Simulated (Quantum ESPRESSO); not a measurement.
**Monolayer T-MoS2: surface electronic structure**

Wanted: the bands by layer, the work function or ionisation potential, and valence spectra of monolayer T-MoS2.

Calculated with Quantum ESPRESSO 7.5; DFT, PBE, plane waves, ultrasoft GBRV pseudopotentials, scalar-relativistic.

The database entry behind the starting cell has ideal inner coordinates that were not refined, so it need not match the best structure at ambient conditions.

## Step 1: The starting structure

It takes space group R-3m (No. 166, trigonal). Conventional cell: a = 3.171 Å, b = 3.171 Å, c = 18.345 Å, α = 90.00°, β = 90.00°, γ = 120.00°. Mo has 6 S at 2.39 Å nearest. Nearest to S lie 3 Mo at 2.39 Å. Farther neighbours and most contacts between anions are not listed.

## Step 2: The crystal that the slab is cut from

The crystal itself, as given and without relaxation, is the reference for what the surface changes.

Input file scf.in:

```
&control
  calculation = 'scf'
  prefix = 'pes'
  outdir = './tmp'
  pseudo_dir = './pp'
  tprnfor = .true.
  tstress = .true.
/
&system
  ibrav = 0
  nat = 3
  ntyp = 2
  ecutwfc = 40.0
  ecutrho = 200.0
  occupations = 'smearing'
  nbnd = 17
  smearing = 'fd'
  degauss = 0.00147
/
&electrons
  conv_thr = 3e-09
  mixing_beta = 0.5
  electron_maxstep = 120
/
ATOMIC_SPECIES
Mo 95.9500 mo_pbe_v1.uspp.F.UPF
S 32.0600 s_pbe_v1.4.uspp.F.UPF
CELL_PARAMETERS angstrom
 1.585500000 0.915388852 6.114996667
 -1.585500000 0.915388852 6.114996667
 0.000000000 -1.830777704 6.114996667
ATOMIC_POSITIONS crystal
Mo 0.000000000 0.000000000 0.000000000
S 0.250000000 0.250000000 0.250000000
S 0.750000000 0.750000000 0.750000000
K_POINTS automatic
8 8 8 0 0 0
```

The run is started by

```sh
> OMP_NUM_THREADS=1 mpirun -n 8 pw.x -nk 8 -in scf.in > scf.out
```

The program printed:

```text
Program PWSCF v.7.5 starts

     This program is part of the open-source Quantum ESPRESSO suite
     for quantum simulation of materials; please cite
         "P. Giannozzi et al., J. Phys.:Condens. Matter 21 395502 (2009);
         "P. Giannozzi et al., J. Phys.:Condens. Matter 29 465901 (2017);
         "P. Giannozzi et al., J. Chem. Phys. 152 154105 (2020);
          URL
     in publications or presentations arising from this work. More details at

     Parallel version (MPI & OpenMP), running on       8 processor cores
     Number of MPI processes:                 8
     Threads/MPI process:                     1

     MPI processes distributed on     1 nodes
     152293 MiB available memory on the printing compute node when the environment starts

     Current dimensions of program PWSCF are:
     Max number of different atomic species (ntypx) = 10
     Max number of k-points (npk) =  40000
     Max angular momentum in pseudopotentials (lmaxx) =  4
     Message from routine setup:
     using ibrav=0 with symmetry is DISCOURAGED, use correct ibrav instead

     K-points division:     npool     =       8
     Subspace diagonalization in iterative solution of the eigenvalue problem:
     a serial algorithm will be used

     G-vector sticks info
     --------------------
     sticks:   dense  smooth     PW     G-vecs:    dense   smooth      PW
     Sum        1117     895    305                17219    12257    2427

     Using Slab Decomposition

     bravais-lattice index     =            0
     lattice parameter (alat)  =      12.0625  a.u.
     unit-cell volume          =     359.3486 (a.u.)^3
     number of atoms/cell      =            3
     number of atomic types    =            2
     number of electrons       =        26.00
     number of Kohn-Sham states=           17
     kinetic-energy cutoff     =      40.0000  Ry
     charge density cutoff     =     200.0000  Ry
     scf convergence threshold =      3.0E-09
     mixing beta               =       0.5000
     number of iterations used =            8  plain     mixing
     Exchange-correlation=  SLA  PW   PBX  PBC
                           (   1   4   3   4   0   0   0)

     celldm(1)=  12.062454  celldm(2)=   0.000000  celldm(3)=   0.000000
     celldm(4)=   0.000000  celldm(5)=   0.000000  celldm(6)=   0.000000

     crystal axes: (cart. coord. in units of alat)
               a(1) = (   0.248387   0.143406   0.957987 )
               a(2) = (  -0.248387   0.143406   0.957987 )
               a(3) = (   0.000000  -0.286813   0.957987 )

     reciprocal axes: (cart. coord. in units 2 pi/alat)
               b(1) = (  2.012985  1.162197  0.347952 )
               b(2) = ( -2.012985  1.162197  0.347952 )
               b(3) = (  0.000000 -2.324395  0.347952 )

     PseudoPot. # 1 for Mo read from file:
     ./pp/mo_pbe_v1.uspp.F.UPF
     Pseudo is Ultrasoft + core correction, Zval = 14.0
     Generated by new atomic code, or converted to UPF format
     Using radial grid of  889 points,  6 beta functions with:
                l(1) =   0
                l(2) =   0
                l(3) =   1
                l(4) =   1
                l(5) =   2
                l(6) =   2
     Q(r) pseudized with  6 coefficients,  rinner =    1.000   1.000   1.000
                                                       1.000   1.000

     PseudoPot. # 2 for S  read from file:
     ./pp/s_pbe_v1.4.uspp.F.UPF
     Pseudo is Ultrasoft + core correction, Zval =  6.0
     Generated by new atomic code, or converted to UPF format
     Using radial grid of  907 points,  6 beta functions with:
                l(1) =   0
                l(2) =   0
                l(3) =   1
                l(4) =   1
                l(5) =   2
                l(6) =   2
     Q(r) pseudized with  8 coefficients,  rinner =    1.300   1.300   1.300
                                                       1.300   1.300

     atomic species   valence    mass     pseudopotential
     Mo               14.00    95.95000     Mo( 1.00)
     S                 6.00    32.06000     S ( 1.00)

     12 Sym. Ops., with inversion, found

   Cartesian axes

     site n.     atom                  positions (alat units)
         1        Mo     tau(   1) = (   0.0000000   0.0000000   0.0000000  )
         2        S      tau(   2) = (   0.0000000   0.0000000   0.7184899  )
         3        S      tau(   3) = (   0.0000000  -0.0000000   2.1554698  )

     number of k points=    65  Fermi-Dirac smearing, width (Ry)=  0.0015
                       cart. coord. in units 2pi/alat
        k(    1) = (   0.0000000   0.0000000   0.0000000), wk =   0.0039062
        k(    2) = (   0.0000000  -0.2905494   0.0434940), wk =   0.0234375
        k(    3) = (   0.0000000  -0.5810987   0.0869880), wk =   0.0234375
        k(    4) = (   0.0000000  -0.8716481   0.1304820), wk =   0.0234375
        k(    5) = (   0.0000000   1.1621975  -0.1739760), wk =   0.0117188
        k(    6) = (  -0.2516231  -0.1452747   0.0869880), wk =   0.0234375
        k(    7) = (  -0.2516231  -0.4358241   0.1304820), wk =   0.0468750
        k(    8) = (  -0.2516231  -0.7263734   0.1739760), wk =   0.0468750
        k(    9) = (  -0.2516231   1.3074722  -0.1304820), wk =   0.0468750
        k(   10) = (  -0.2516231   1.0169228  -0.0869880), wk =   0.0468750
        k(   11) = (  -0.2516231   0.7263734  -0.0434940), wk =   0.0468750
        k(   12) = (  -0.2516231   0.4358241   0.0000000), wk =   0.0234375
        k(   13) = (  -0.5032463  -0.2905494   0.1739760), wk =   0.0234375
        k(   14) = (  -0.5032463  -0.5810987   0.2174700), wk =   0.0468750
        k(   15) = (  -0.5032463   1.4527468  -0.0869880), wk =   0.0468750
        k(   16) = (  -0.5032463   1.1621975  -0.0434940), wk =   0.0468750
[...]
k(   58) = (   1.5097388   0.2905494  -0.1739760), wk =   0.0234375
        k(   59) = (   1.2581157   0.7263734  -0.1739760), wk =   0.0234375
        k(   60) = (   0.0000000   0.0000000   0.3914460), wk =   0.0078125
        k(   61) = (   0.0000000   2.0338456   0.0869880), wk =   0.0234375
        k(   62) = (   0.0000000   1.7432962   0.1304820), wk =   0.0234375
        k(   63) = (   1.7613619   1.0169228  -0.2174700), wk =   0.0234375
        k(   64) = (   1.7613619   0.7263734  -0.1739760), wk =   0.0234375
        k(   65) = (   0.0000000   0.0000000  -0.5219280), wk =   0.0039062

     Dense  grid:    17219 G-vectors     FFT dimensions: (  60,  60,  60)

     Smooth grid:    12257 G-vectors     FFT dimensions: (  50,  50,  50)

     Estimated max dynamical RAM per process >      36.71 MB

[...]
k =-0.2516-0.4358 0.1305 (  1530 PWs)   bands (ev):

   -50.4951 -24.6513 -24.5462 -24.5392  -3.1643  -2.1800   5.1660   6.0752
     7.0641   8.1313   8.3692   9.5528  10.3248  11.6703  12.0274  13.9613
    14.5254

          k =-0.2516-0.7264 0.1740 (  1530 PWs)   bands (ev):

   -50.4809 -24.7758 -24.5889 -24.5143  -2.4714  -1.9597   5.3481   5.7918
     6.5681   7.1681   8.1624   8.7810  10.3326  11.8910  12.7396  13.6149
    15.2822

          k =-0.2516 1.3075-0.1305 (  1538 PWs)   bands (ev):

[...]
15.4142

          k =-0.2516 1.0169-0.0870 (  1542 PWs)   bands (ev):

[...]
15.6755

          k =-0.2516 0.7264-0.0435 (  1535 PWs)   bands (ev):

[...]
15.5789

          k =-0.2516 0.4358 0.0000 (  1530 PWs)   bands (ev):

[...]
14.5804

          k =-0.5032-0.2905 0.1740 (  1531 PWs)   bands (ev):

[...]
14.5750

          k =-0.5032-0.5811 0.2175 (  1530 PWs)   bands (ev):

[...]
15.5388

          k =-0.5032 1.4527-0.0870 (  1543 PWs)   bands (ev):

[...]
15.5910

          k =-0.5032 1.1622-0.0435 (  1553 PWs)   bands (ev):

[...]
15.2771

          k =-0.5032 0.8716 0.0000 (  1544 PWs)   bands (ev):

[...]
k =-0.7549-0.4358 0.2610 (  1537 PWs)   bands (ev):

[...]
k =-0.7549 1.5980-0.0435 (  1542 PWs)   bands (ev):

[...]
k =-0.7549 1.3075 0.0000 (  1548 PWs)   bands (ev):

[...]
k = 1.0065 0.5811-0.3480 (  1546 PWs)   bands (ev):

[...]
k = 0.0000 0.0000 0.1305 (  1502 PWs)   bands (ev):

[...]
k = 0.0000-0.2905 0.1740 (  1521 PWs)   bands (ev):

[...]
k = 0.0000-0.5811 0.2175 (  1527 PWs)   bands (ev):

[...]
k = 0.0000 1.4527-0.0870 (  1526 PWs)   bands (ev):

[...]
k = 0.0000 1.1622-0.0435 (  1527 PWs)   bands (ev):

[...]
k = 0.0000 0.8716 0.0000 (  1524 PWs)   bands (ev):

[...]
k = 0.0000 0.5811 0.0435 (  1530 PWs)   bands (ev):

[...]
k =-0.2516-0.1453 0.2175 (  1520 PWs)   bands (ev):

[...]
k =-0.2516-0.4358 0.2610 (  1527 PWs)   bands (ev):

[...]
k =-0.2516 1.5980-0.0435 (  1530 PWs)   bands (ev):

[...]
k =-0.2516 1.3075 0.0000 (  1541 PWs)   bands (ev):

[...]
k =-0.2516 1.0169 0.0435 (  1541 PWs)   bands (ev):

[...]
k =-0.2516 0.7264 0.0870 (  1534 PWs)   bands (ev):

[...]
k =-0.5032-0.2905 0.3045 (  1524 PWs)   bands (ev):

[...]
k =-0.5032 1.7433 0.0000 (  1535 PWs)   bands (ev):

[...]
k =-0.5032 1.4527 0.0435 (  1549 PWs)   bands (ev):

[...]
k =-0.5032 1.1622 0.0870 (  1553 PWs)   bands (ev):

[...]
k =-0.5032 0.8716 0.1305 (  1537 PWs)   bands (ev):

[...]
k = 1.2581 0.7264-0.3045 (  1542 PWs)   bands (ev):

[...]
k = 1.2581 0.4358-0.2610 (  1547 PWs)   bands (ev):

[...]
k = 1.2581 0.1453-0.2175 (  1554 PWs)   bands (ev):

[...]
k = 1.2581-0.1453-0.1740 (  1550 PWs)   bands (ev):

[...]
k = 1.0065 0.5811-0.2175 (  1539 PWs)   bands (ev):

[...]
k = 1.0065 0.2905-0.1740 (  1546 PWs)   bands (ev):

[...]
k = 0.7549 0.4358-0.1305 (  1530 PWs)   bands (ev):

[...]
k = 0.0000 0.0000 0.2610 (  1496 PWs)   bands (ev):

[...]
k = 0.0000-0.2905 0.3045 (  1528 PWs)   bands (ev):

[...]
k = 0.0000 1.7433 0.0000 (  1528 PWs)   bands (ev):

[...]
k = 0.0000 1.4527 0.0435 (  1536 PWs)   bands (ev):

[...]
k = 0.0000 1.1622 0.0870 (  1536 PWs)   bands (ev):

[...]
k =-0.2516-0.1453 0.3480 (  1527 PWs)   bands (ev):

[...]
k =-0.2516 1.8886 0.0435 (  1528 PWs)   bands (ev):

[...]
k =-0.2516 1.5980 0.0870 (  1531 PWs)   bands (ev):

[...]
k =-0.2516 1.3075 0.1305 (  1541 PWs)   bands (ev):

[...]
k = 1.5097 0.8716-0.2610 (  1531 PWs)   bands (ev):

[...]
k = 1.5097 0.5811-0.2175 (  1530 PWs)   bands (ev):

[...]
k = 1.5097 0.2905-0.1740 (  1544 PWs)   bands (ev):

[...]
15.2032

          k = 1.2581 0.7264-0.1740 (  1536 PWs)   bands (ev):

[...]
15.1157

          k = 0.0000 0.0000 0.3914 (  1521 PWs)   bands (ev):

[...]
14.7676

          k = 0.0000 2.0338 0.0870 (  1525 PWs)   bands (ev):

[...]
14.7050

          k = 0.0000 1.7433 0.1305 (  1524 PWs)   bands (ev):

   -50.4910 -24.6989 -24.5446 -24.5350  -2.7840  -2.3499   5.2730   6.4206
     6.7643   7.3457   8.7724   9.1253   9.8918  12.0618  12.4130  13.8736
    14.7554

          k = 1.7614 1.0169-0.2175 (  1523 PWs)   bands (ev):

   -50.5052 -24.5643 -24.5578 -24.5123  -3.4067  -2.5957   5.4945   6.1399
     7.2319   8.2435   8.9816   9.5623  10.5861  11.6038  11.9529  14.1137
    14.6788

          k = 1.7614 0.7264-0.1740 (  1530 PWs)   bands (ev):

   -50.4951 -24.6513 -24.5462 -24.5392  -2.9464  -2.4583   5.5565   6.0559
     7.0925   8.0139   8.0279   9.1997  10.6297  11.4409  12.5257  14.1548
    14.2379

          k = 0.0000 0.0000-0.5219 (  1536 PWs)   bands (ev):

   -50.5110 -24.5759 -24.4988 -24.4988  -3.6511  -2.6818   5.2100   7.0973
     7.0973   7.4004  10.2703  10.2703  10.9275  10.9275  11.2483  14.7845
    14.7845

     the Fermi energy is    11.2929 ev

!    total energy              =    -187.66371704 Ry
     estimated scf accuracy    <          2.1E-09 Ry
     smearing contrib. (-TS)   =      -0.00016084 Ry
     internal energy E=F+TS    =    -187.66355620 Ry

     The total energy is F=E-TS. E is the sum of the following terms:
     one-electron contribution =     -86.56834799 Ry
     hartree contribution      =      54.54595709 Ry
     xc contribution           =     -36.35724238 Ry
     ewald contribution        =    -119.28392291 Ry

     convergence has been achieved in   9 iterations

     Forces acting on atoms (cartesian axes, Ry/au):

     atom    1 type  1   force =     0.00000000   -0.00000000    0.00000000
     atom    2 type  2   force =     0.00000000   -0.00000000   -0.03792779
     atom    3 type  2   force =    -0.00000000    0.00000000    0.03792779

     Total force =     0.053638     Total SCF correction =     0.000109

     Computing stress (Cartesian axis) and pressure

          total   stress  (Ry/bohr**3)                   (kbar)     P=       76.64
   0.00043228   0.00000000   0.00000000           63.59        0.00        0.00
   0.00000000   0.00043228   0.00000000            0.00       63.59        0.00
   0.00000000  -0.00000000   0.00069831            0.00       -0.00      102.72

     XML data file, charge density, pseudopotentials, collected wavefunctions

     Called by init_run:

     Called by electrons:

     Called by c_bands:

     Called by *egterg:

     Called by h_psi:
                                        0.00s GPU  (     326 calls)

     General routines

     Parallel routines

=------------------------------------------------------------------------------=
   JOB DONE.
=------------------------------------------------------------------------------=
```

Wall time 13 s (8 MPI ranks of Arm Neoverse V2, shared host).

This step gave:

```
free energy  : -2553.2949 eV
Fermi energy : 11.29 eV
pressure     : 7.664 GPa
```

The run ends at a pressure of 7.66 GPa, with forces up to 0.98 eV/Å.

[end of part 1 of 5]

[Logs are printed without paths, hosts, clocks, repeated set-up lines and the standing remarks that a program may print on its own settings, such as how far it seeks lower states.]

[Hosts, paths, dates, database ids (printed as entryN), source tags and the programs' standing remarks are cut or masked in the printed files.]

[Maps of the electrostatic potential energy from the unnamed code leave out the sawtooth potential of an applied field or a dipole correction, so their vacuum need not be flat; work functions include it.]
